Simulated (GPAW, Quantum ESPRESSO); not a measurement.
# Near-edge structure at the P K edge of P (P2/m), part 5 of 5

Aim: the P K edge of P (P2/m) by two routes, a Lanczos recursion (XSpectra) and a sum over empty bands (GPAW), to see which features are robust.

Quantum ESPRESSO 7.5 and GPAW 26.7.0; core-hole supercells, plane-wave PAW LDA.

So far. Step 10 (The field without a hole (GPAW)): The mesh shows no gap, so the system is treated as a metal and the core electron is put at the Fermi level (neutral cell). Step 11 (Spectrum without a core hole, P atom 1 (GPAW)): Main maxima below 24 eV (height): 0.4 eV (0.98), 2.0 eV (1.04), 3.4 eV (1.76), 5.1 eV (1.71), 7.1 eV (1.90) and 19.7 eV (0.84). 

This is not the structure that P takes at ambient pressure and room temperature (space group No. 64); it is a model or a phase of other conditions.

## Step 13: Spectrum with XCH, P atom 1 (GPAW)

Level of this step: X-ray absorption from dipole matrix elements to empty bands, plane-wave PAW LDA (GPAW).

The holes are 5.4 Å apart. The excited electron is kept in the cell, where it fills the lowest empty states and screens the hole. After the field has converged, empty bands are computed with the density fixed and the dipole matrix elements are summed.

xas.py reads:

```python
import numpy as np
from ase import Atoms
from ase.parallel import parprint, paropen
from gpaw import GPAW, PW, FermiDirac, Mixer, MixerDif, setup_paths
from gpaw.test import gen
setup_paths.insert(0, '.')
gen('P', name='fch1s', xcname='LDA', corehole=(1, 0, 1), write_xml=True)
from gpaw.mpi import world
world.barrier()

atoms = Atoms('P10',
    cell=[[-4.84938822, 2.43853514, 0],
     [-2.44500857, 0, 4.8524329],
     [2.42469411, 4.87707029, 0]],
    scaled_positions=[[0.70022984, 0.74942536, 0.14988508],
     [0.90022984, 0.74942536, 0.54988508],
     [0.30022984, 0.74942536, 0.34988508],
     [0.10022984, 0.74942536, 0.94988508],
     [0.50022984, 0.74942536, 0.74988508],
     [0.49977016, 0.25057464, 0.25011492],
     [0.69977016, 0.25057464, 0.65011492],
     [0.09977016, 0.25057464, 0.45011492],
     [0.89977016, 0.25057464, 0.05011492],
     [0.29977016, 0.25057464, 0.85011492]],
    pbc=True)
atoms.calc = calc = GPAW(legacy_gpaw=True, mode=PW(500), xc='LDA', setups={0: 'fch1s'},
    kpts={'size': (3, 4, 3), 'gamma': True}, occupations=FermiDirac(0.1),
    charge=-1, mixer=Mixer(0.1, 5, 50), maxiter=150,
    convergence={'density': 0.0001}, txt='scf.txt')
energy = atoms.get_potential_energy() + calc.get_reference_energy()
ef = calc.get_fermi_level()
out = dict(energy=energy, fermi=ef, forces=atoms.get_forces().tolist())
parprint(f'all-electron energy {energy:.4f} eV, Fermi level {ef:.4f} eV')
ev = np.array([[calc.get_eigenvalues(k, s) for k in range(len(calc.get_ibz_k_points()))] for s in range(calc.get_number_of_spins())])
out['homo'], out['lumo'], out['counts'] = ev[ev < ef].max(), ev[ev > ef].min(), sorted(set((ev < ef).sum((0, 2)).tolist()))
out['filled'] = (ev[:, 0] < ef).sum(1).tolist()

from ase.units import Ha
from gpaw.xas import dipole_matrix_elements
nb = int(calc.get_number_of_electrons() / 2) + 88
top, nb = nb, nb + 8 + nb // 12
nscf = calc.fixed_density(kpts={'size': (4, 4, 4), 'gamma': True}, nbands=nb,
    convergence={'bands': top, 'eigenstates': 1e-5}, maxiter=60, txt='nscf.txt')
cell = atoms.cell.array
ops = [cell.T @ U.T @ np.linalg.inv(cell.T) for U in nscf.wfs.kd.symmetry.op_scc]
E = np.arange(-6, 34, 0.1)
fwhm = np.interp(E, [4, 25], [0.9, 3.5])
Y, X, zero, highest = 0, 0, 1e9, 1e9
for spin in range(nscf.get_number_of_spins()):
    wfs = nscf.wfs
    A = dipole_matrix_elements(wfs.setups[0])
    eps = np.zeros((wfs.kd.nibzkpts, nb))
    d = np.zeros((3, A.shape[1], wfs.kd.nibzkpts, nb), complex)
    for kpt in wfs.kpt_u:
        if kpt.s == spin and 0 in kpt.P_ani:
            eps[kpt.k] = kpt.eps_n * Ha
            d[:, :, kpt.k] = (kpt.weight * wfs.nspins / 2) ** 0.5 * np.inner(A, kpt.P_ani[0])
    world.sum(eps)
    world.sum(d)
    T = np.einsum('amkn,bmkn->abkn', d, d.conj()).real
    T = sum(np.einsum('ai,ijkn,bj->abkn', R, T, R) for R in ops) / len(ops)
    empty = eps > ef
    zero, highest = min(zero, eps[empty].min()), min(highest, eps[:, top - 1].min())
    lines = [(eps, T, empty)] if spin == 0 else lines + [(eps, T, empty)]
for eps, T, empty in lines:
    f = np.einsum('aakn->akn', T).reshape(3, -1)
    x = eps.ravel() - zero
    w = np.interp(x, E, fwhm) / 2.35482
    g = np.exp(-0.5 * ((E[:, None] - x) / w) ** 2) / (w * (2 * np.pi) ** 0.5)
    Y = Y + (f * empty.ravel()) @ g.T
    X = X + (f * ~empty.ravel()) @ g.T
out.update(E=E.round(2).tolist(), xas=Y.tolist(), xes=X.tolist(), zero=zero, valid=highest - zero, nk=len(eps), nb=nb)
for i in range(0, len(E), 10):
    parprint(f'{E[i]:7.2f}', *(f'{v:10.3e}' for v in Y[:, i]))
import json
with paropen('out.json', 'w') as f:
    json.dump(out, f)
```

Started as:

```sh
OMP_NUM_THREADS=1 mpirun -n 4 gpaw python xas.py
```

Numbers of over 12 decimals in the logs are rounded to 6 here.

Output:

```text
Input parameters:
  charge: -1
  convergence: {density: 0.0001}
  kpts: {gamma: True,
         size: (3, 4, 3)}
  maxiter: 150
  mixer: {backend: pulay,
          beta: 0.1,
          method: separate,
          nmaxold: 5,
          weight: 50}
  mode: {ecut: 500.0,
         name: pw}
  occupations: {fixmagmom: False,
                name: fermi-dirac,
                width: 0.1}
  setups: {0: fch1s}

Initialize ...

[... PAW data sets ...]

Reference energy: -90568.496925  # eV

Spin-paired calculation

[... convergence settings ...]
Symmetries present (total): 1
  [... symmetry matrices ...]

36 k-points: 3 x 4 x 3 Monkhorst-Pack grid + [0.000000,1/8,0.000000]
19 k-points in the irreducible part of the Brillouin zone
       k-points in crystal coordinates                weights
   0:     0.00000000    0.00000000    0.00000000          1/36
   1:     0.00000000    0.00000000    0.33333333          2/36
   2:     0.00000000    0.25000000   -0.33333333          2/36
   3:     0.00000000    0.25000000    0.00000000          2/36
   4:     0.00000000    0.25000000    0.33333333          2/36
   5:     0.00000000    0.50000000    0.00000000          1/36
   6:     0.00000000    0.50000000    0.33333333          2/36
   7:     0.33333333   -0.25000000   -0.33333333          2/36
   8:     0.33333333   -0.25000000    0.00000000          2/36
   9:     0.33333333   -0.25000000    0.33333333          2/36
          ...
  18:     0.33333333    0.50000000    0.33333333          2/36

Wave functions: Plane wave expansion
  Cutoff energy: 500.000 eV
  Number of coefficients (min, max): 3620, 3653
  Pulay-stress correction: 0.000000 eV/Ang^3 (de/decut=0.000000)
  Using FFTW library
  Wavefunction extrapolation:
    Improved wavefunction reuse through dual PAW basis

Occupation numbers: Fermi-Dirac:
  width: 0.1000  # eV

Eigensolver
   Davidson(niter=2)

Densities:
  Coarse grid: 28*30*30 grid
  Fine grid: 56*60*60 grid
  Total Charge: 0.000000

Density mixing:
  Method: separate
  Backend: pulay
  Linear mixing parameter: 0.1
  old densities: 5
  Width of damping distribution: 1.1
  Damping of long wavelength oscillations: 50

[... Hamiltonian set-up ...]
Number of atoms: 10
Number of atomic orbitals: 40
Number of bands in calculation: 35
Number of valence electrons: 51
Bands to converge: occupied

... initialized

Initializing position-dependent things.

Density initialized from atomic densities
Creating initial wave functions:
  35 bands from LCAO basis set

         P     P     P
       P     P

               P     P
       P     P     P

Atomic positions and initial magnetic moments

Positions:
   0 P     -4.864612    2.438535    3.636536    ( 0.0000,  0.0000,  0.0000)
   1 P     -4.864612    4.877070    3.636536    ( 0.0000,  0.0000,  0.0000)
   2 P     -2.439918    2.438535    3.636536    ( 0.0000,  0.0000,  0.0000)
   3 P     -0.015224    4.877070    3.636536    ( 0.0000,  0.0000,  0.0000)
   4 P     -2.439918    4.877070    3.636536    ( 0.0000,  0.0000,  0.0000)
   5 P     -2.429784    2.438535    1.215897    ( 0.0000,  0.0000,  0.0000)
   6 P     -2.429784    4.877070    1.215897    ( 0.0000,  0.0000,  0.0000)
   7 P     -0.005090    2.438535    1.215897    ( 0.0000,  0.0000,  0.0000)
   8 P     -4.854479    2.438535    1.215897    ( 0.0000,  0.0000,  0.0000)
   9 P     -0.005090    4.877070    1.215897    ( 0.0000,  0.0000,  0.0000)

Unit cell:
           periodic     x           y           z      points  spacing
  1. axis:    yes   -4.849388    2.438535    0.000000    28     0.1767
  2. axis:    yes   -2.445009    0.000000    4.852433    30     0.1617
  3. axis:    yes    2.424694    4.877070    0.000000    30     0.1771

  Lengths:   5.427985   5.433615   5.446555
  Angles:  101.555735  89.739092  66.295933

Effective grid spacing dv^(1/3) = 0.1786

iter:   1   -73.011121
iter:   2   -71.363649   -1.43  -0.99
iter:   3   -70.344473   -1.42  -1.08
iter:   4   -70.420009   -2.55  -1.29
iter:   5   -70.339366   -2.64  -1.41
iter:   6   -70.332363   -2.67  -1.92
iter:   7   -70.318190c  -3.47  -2.22
iter:   8   -70.318135c  -4.65  -2.76
iter:   9   -70.317701c  -4.77  -2.86
iter:  10   -70.317680c  -5.85  -3.15
iter:  11   -70.317698c  -5.82  -3.34
iter:  12   -70.317699c  -6.57  -3.49
iter:  13   -70.317697c  -7.49c -3.72
iter:  14   -70.317687c  -7.27  -3.84
iter:  15   -70.317687c  -8.15c -4.20c

Converged after 15 iterations.

Dipole moment: (0.099907, 0.070252, -0.150854) |e|*Ang

Energy contributions relative to reference atoms: (reference = -90568.496925)

Kinetic:        +66.620774
Potential:      -55.507616
External:        +0.000000
XC:             -80.946497
Entropy (-ST):   -0.145323
Local:           -0.411686
SIC:             +0.000000
--------------------------
Free energy:    -70.390349
Extrapolated:   -70.317687

Showing only first 2 kpts
 Kpt  Band  Eigenvalues  Occupancy
  0    23     10.39092    0.00706
  0    24     10.74797    0.00020
  0    25     10.96080    0.00002
  0    26     11.19259    0.00000

  1    23      9.45038    1.95460
  1    24      9.63671    1.73959
  1    25     10.09493    0.12796
[...]
Fermi level: 9.82663

No gap
No difference between direct/indirect transitions

Forces in eV/Ang:
  0 P    -0.00180    0.00214    0.00410
  1 P    -0.36113    0.78222   -0.05050
  2 P     0.79253    0.34373   -0.31527
  3 P    -0.79401   -0.34373    0.32796
  4 P     0.36275   -0.78610    0.05389
  5 P    -0.05598   -0.08959    0.79764
  6 P    -0.00268    0.00184   -0.00135
  7 P    -0.00239   -0.17512    0.10482
  8 P     0.05462    0.08874   -0.81107
  9 P     0.00809    0.17587   -0.11022
Scalar-relativistic atomic LDA calculation for P (Phosphorus, Z=15)
Core hole in 1s state (1s occupation: 1.0)
450 radial gridpoints.
|------------------------------------------------|
|------------------------------------------------|
[... the atom generator's iteration count ...]

Energy contributions:
-------------------------
Kinetic:     +261.768075
XC:           -17.966184
Potential:   -505.274962
-------------------------
Total:       -261.473071

state      eigenvalue         ekin         rmax
-----------------------------------------------
1s^1.0 :   -82.316117   109.824186        0.067
2s^2.0 :    -7.841975    17.549438        0.402
2p^6.0 :    -6.203561    17.373857        0.327
3s^2.0 :    -0.984498     2.880452        1.418
3p^3.0 :    -0.625684     2.280322        1.541
-----------------------------------------------
(units: Bohr and Hartree)

Generating PAW setup
Kinetic energy of the core from tauc = 249.749155
Cutoffs:
rc(s)=1.800
rc(p)=1.800
rc(d)=1.800
rc(vbar)=1.620
rc(comp)=1.800
rc(nct)=1.800

Kinetic energy of the core states: 249.166204
Charge: 1.0
Core electrons: 9.0
Valence electrons: 5.0
Pseudo-core charge: 0.082129
Shape function alpha=3.086
Pseudo-electron charge 5.474914
state    eigenvalue         norm
--------------------------------
3s(2) :    -0.984498     1.193424
*s    :     0.015502
3p(3) :    -0.625684     1.001979
*p    :     0.374316
*d    :     0.000000
--------------------------------

Diagonalizing with gridspacing h=0.050

state   all-electron     PAW
-------------------------------
3s:      -0.984498    -0.984928
3p:      -0.625684    -0.626173
*d:                   -0.152187
*f:                   -0.017358
-------------------------------
all-electron energy -90638.8146 eV, Fermi level 9.8266 eV
[...]
31.00  1.784e-06  1.804e-06  1.755e-06
  32.00  1.738e-06  1.802e-06  1.768e-06
  33.00  1.833e-06  1.960e-06  1.943e-06
```

The P K spectrum, P atom 1, excited-electron core hole (neutral cell) (energy from the lowest empty level; intensity scaled to a mean of 1 over the first 20 eV; polarised curves are means over the symmetry-equivalent atoms):

| E (eV) | isotropic | ε ∥ x | ε ∥ y | ε ∥ z |
| --- | --- | --- | --- | --- |
| -2.00 | 0.00 | 0.00 | 0.00 | 0.00 |
| -1.25 | 0.00 | 0.00 | 0.00 | 0.00 |
| -0.50 | 0.17 | 0.18 | 0.21 | 0.13 |
| 0.25 | 1.11 | 1.08 | 1.23 | 1.02 |
| 1.00 | 1.41 | 1.42 | 1.45 | 1.35 |
| 1.75 | 1.27 | 1.27 | 1.21 | 1.32 |
| 2.50 | 1.43 | 1.37 | 1.53 | 1.40 |
| 3.25 | 1.75 | 1.85 | 1.75 | 1.65 |
| 4.00 | 1.81 | 1.71 | 1.86 | 1.85 |
| 4.75 | 1.64 | 1.75 | 1.59 | 1.56 |
| 5.50 | 1.51 | 1.36 | 1.43 | 1.76 |
| 6.25 | 1.72 | 1.82 | 1.71 | 1.63 |
| 7.00 | 1.32 | 1.39 | 1.32 | 1.25 |
| 7.75 | 1.04 | 1.04 | 1.02 | 1.07 |
| 8.50 | 0.83 | 0.84 | 0.79 | 0.85 |
| 9.25 | 0.58 | 0.58 | 0.55 | 0.61 |
| 10.00 | 0.47 | 0.46 | 0.46 | 0.48 |
| 10.75 | 0.46 | 0.45 | 0.47 | 0.47 |
| 11.50 | 0.52 | 0.52 | 0.54 | 0.51 |
| 12.25 | 0.61 | 0.62 | 0.62 | 0.58 |
| 13.00 | 0.68 | 0.68 | 0.70 | 0.66 |
| 13.75 | 0.74 | 0.72 | 0.74 | 0.75 |
| 14.50 | 0.77 | 0.75 | 0.77 | 0.80 |
| 15.25 | 0.79 | 0.79 | 0.79 | 0.78 |
| 16.00 | 0.76 | 0.77 | 0.76 | 0.74 |
| 16.75 | 0.71 | 0.72 | 0.71 | 0.71 |
| 17.50 | 0.70 | 0.70 | 0.69 | 0.71 |
| 18.25 | 0.74 | 0.74 | 0.74 | 0.74 |
| 19.00 | 0.78 | 0.79 | 0.78 | 0.78 |
| 19.75 | 0.80 | 0.80 | 0.79 | 0.79 |
| 20.50 | 0.78 | 0.79 | 0.77 | 0.78 |
| 21.25 | 0.76 | 0.76 | 0.75 | 0.76 |
| 22.00 | 0.73 | 0.73 | 0.72 | 0.73 |
| 22.75 | 0.69 | 0.69 | 0.68 | 0.69 |
| 23.50 | 0.63 | 0.63 | 0.63 | 0.64 |
| 24.25 | 0.57 | 0.57 | 0.57 | 0.58 |
| 25.00 | 0.53 | 0.52 | 0.52 | 0.54 |
| 25.75 | 0.51 | 0.50 | 0.50 | 0.52 |

Main maxima below 24 eV (height): 0.9 eV (1.42), 4.3 eV (1.87), 6.1 eV (1.75), 15.2 eV (0.79) and 19.6 eV (0.80). 

The total-energy difference is 2147.31 eV. With the free-atom term of -15.84 eV for this edge, the photon energy is 2131.47 eV.

## Step 14: The two programs side by side

The line shapes differ (Lorentzian half width 0.4 eV up to 4 eV, rising linearly to 1.75 eV at 25 eV (not a setting of the program: the run's 0.4 eV curve was folded afterwards with a further Lorentzian above 4 eV), against Gaussian full width 0.9 eV up to 4 eV, rising linearly to 3.5 eV at 25 eV), so both get a further Gaussian of 1.5 eV full width before they are compared; the Lorentzian tails remain.

| E (eV) | XSpectra | GPAW |
| --- | --- | --- |
| -2.00 | 0.10 | 0.01 |
| -1.25 | 0.17 | 0.08 |
| -0.50 | 0.38 | 0.39 |
| 0.25 | 0.74 | 0.93 |
| 1.00 | 1.10 | 1.27 |
| 1.75 | 1.32 | 1.34 |
| 2.50 | 1.48 | 1.48 |
| 3.25 | 1.63 | 1.67 |
| 4.00 | 1.69 | 1.74 |
| 4.75 | 1.66 | 1.65 |
| 5.50 | 1.56 | 1.59 |
| 6.25 | 1.45 | 1.56 |
| 7.00 | 1.31 | 1.34 |
| 7.75 | 1.11 | 1.06 |
| 8.50 | 0.90 | 0.82 |
| 9.25 | 0.74 | 0.62 |
| 10.00 | 0.64 | 0.50 |
| 10.75 | 0.61 | 0.49 |
| 11.50 | 0.63 | 0.53 |
| 12.25 | 0.67 | 0.60 |
| 13.00 | 0.72 | 0.67 |
| 13.75 | 0.75 | 0.73 |
| 14.50 | 0.76 | 0.77 |
| 15.25 | 0.77 | 0.77 |
| 16.00 | 0.77 | 0.75 |
| 16.75 | 0.76 | 0.72 |
| 17.50 | 0.75 | 0.72 |
| 18.25 | 0.75 | 0.74 |
| 19.00 | 0.76 | 0.77 |
| 19.75 | 0.76 | 0.79 |
| 20.50 | 0.76 | 0.78 |
| 21.25 | 0.74 | 0.75 |
| 22.00 | 0.71 | 0.72 |
| 22.75 | 0.67 | 0.68 |
| 23.50 | 0.63 | 0.63 |
| 24.25 | 0.60 | 0.58 |
| 25.00 | 0.57 | 0.54 |
| 25.75 | 0.56 | 0.52 |

|  | XSpectra | GPAW |
| --- | --- | --- |
| k mesh of the spectrum | 6×6×6 | 4×4×4 |
| cutoff (eV) | 544 | 500 |
| highest intensity below 16 eV after the common broadening, eV (height) | 4.2 (1.69) | 3.9 (1.74) |
| zero, corrected photon energy (eV) | 2131.7 | 2131.5 |
| core time, hole field and spectrum | 13 min | – |

## Step 15: What the core hole does

XSpectra's curves. Both curves are counted from their own zero, so only the shift of weight within the empty states shows.

| E (eV) | no hole | XCH |
| --- | --- | --- |
| -2.0 | 0.06 | 0.07 |
| -1.0 | 0.13 | 0.14 |
| 0.0 | 0.56 | 0.55 |
| 1.0 | 0.79 | 1.11 |
| 2.0 | 0.89 | 1.32 |
| 3.0 | 1.20 | 1.62 |
| 4.0 | 1.13 | 1.58 |
| 5.0 | 1.46 | 1.65 |
| 6.0 | 1.68 | 1.47 |
| 7.0 | 1.66 | 1.48 |
| 8.0 | 1.58 | 1.03 |
| 9.0 | 1.20 | 0.78 |
| 10.0 | 0.84 | 0.53 |
| 11.0 | 0.62 | 0.54 |
| 12.0 | 0.68 | 0.61 |
| 13.0 | 0.61 | 0.76 |
| 14.0 | 0.98 | 0.81 |
| 15.0 | 0.70 | 0.74 |
| 16.0 | 0.83 | 0.86 |
| 17.0 | 0.80 | 0.75 |
| 18.0 | 0.74 | 0.78 |
| 19.0 | 0.77 | 0.77 |
| 20.0 | 0.83 | 0.87 |
| 21.0 | 0.89 | 0.83 |
| 22.0 | 0.89 | 0.83 |
| 23.0 | 0.92 | 0.69 |
| 24.0 | 0.72 | 0.65 |
| 25.0 | 0.60 | 0.52 |
| 26.0 | 0.55 | 0.55 |
| 27.0 | 0.55 | 0.59 |
| 28.0 | 0.73 | 0.72 |
| 29.0 | 0.60 | 0.62 |
| 30.0 | 0.53 | 0.47 |
| 31.0 | 0.43 | 0.43 |
| 32.0 | 0.38 | 0.46 |

With each curve scaled to its own mean, the area from −2 to 6 eV with the hole is 8.8 against 7.0, and the centre of weight from −1 to 20 eV moves by -0.6 eV: the hole pulls the absorber's empty states down.

## Step 16: Summary of results

| Property | Result |
| --- | --- |
| absorber and edge | P K, atom 1 of the ground-state input (counted from 1) |
| surroundings | 3 P at 2.42 Å and 3 P at 2.43 Å (octahedral, site symmetry m) |
| highest intensity below 16 eV (XSpectra, narrow line) | 3.2 eV above the zero, height 1.68 |
| photon energy of the zero, with the added terms | 2131.7 eV (raw 2147.5 eV; LDA puts this hole about 8 eV below PBE, itself good to a few eV) |

In words: The two programs agree closely: 8 % r.m.s. remains over the first 14 eV after a relative shift of 0.2 eV, and their photon-energy zeros differ by 0.2 eV. In XSpectra the P K edge of atom 1, with 3 P at 2.42 Å and 3 P at 2.43 Å (octahedral, site symmetry m), has its highest intensity of the first 16 eV at 3.2 eV above the zero, near 2135 eV in photon energy (LDA puts this hole about 8 eV below PBE, itself good to a few eV), 1.7 times the mean level of the first 20 eV (Lorentzian half width 0.4 eV). In XSpectra: With each curve scaled to its own mean, the area from −2 to 6 eV with the hole is 8.8 against 7.0, and the centre of weight from −1 to 20 eV moves by -0.6 eV: the hole pulls the absorber's empty states down. In GPAW: With each curve scaled to its own mean, the area from −2 to 6 eV with the hole is 9.3 against 7.5, and the centre of weight from −1 to 20 eV moves by -0.6 eV: the hole pulls the absorber's empty states down. 3 further runs of this session are left out of this account as redundant. The unit cell's mesh shows no gap over 0.35 eV. That is right for a metallic compound; for a small-gap or correlated insulator it would be the fault of the functional or of the assumed magnetic order, and the hole would be screened too well. The holes are only 5.4 Å apart, so the shape is probably not converged with cell size; no larger cell was run here. Lifetime broadening is put in by hand, and intensities beyond about 20 eV depend on it and on the partial waves; weight that the partial waves miss at high energy is lost. The structure is a computed Materials Project entry and may be a hypothetical form.

[Banner, clock and machine lines of the logs are left out without a mark of their own.]

[Logs are printed without paths, hosts, clocks, repeated set-up lines and the standing remarks that a program may print on its own settings, such as how far it seeks lower states.]

[Hosts, paths, dates, database ids (printed as entryN), source tags and the programs' standing remarks are cut or masked in the printed files.]

[Lists of maxima count a maximum above −3 eV only where it reaches 4 % of the highest in the window and stands out from its surroundings by 2 % of it (1.5 % where it reaches 55 %); shoulders and weaker maxima are passed over, and of the rest the first, up to two pre-edge ones and the few strongest are named.]
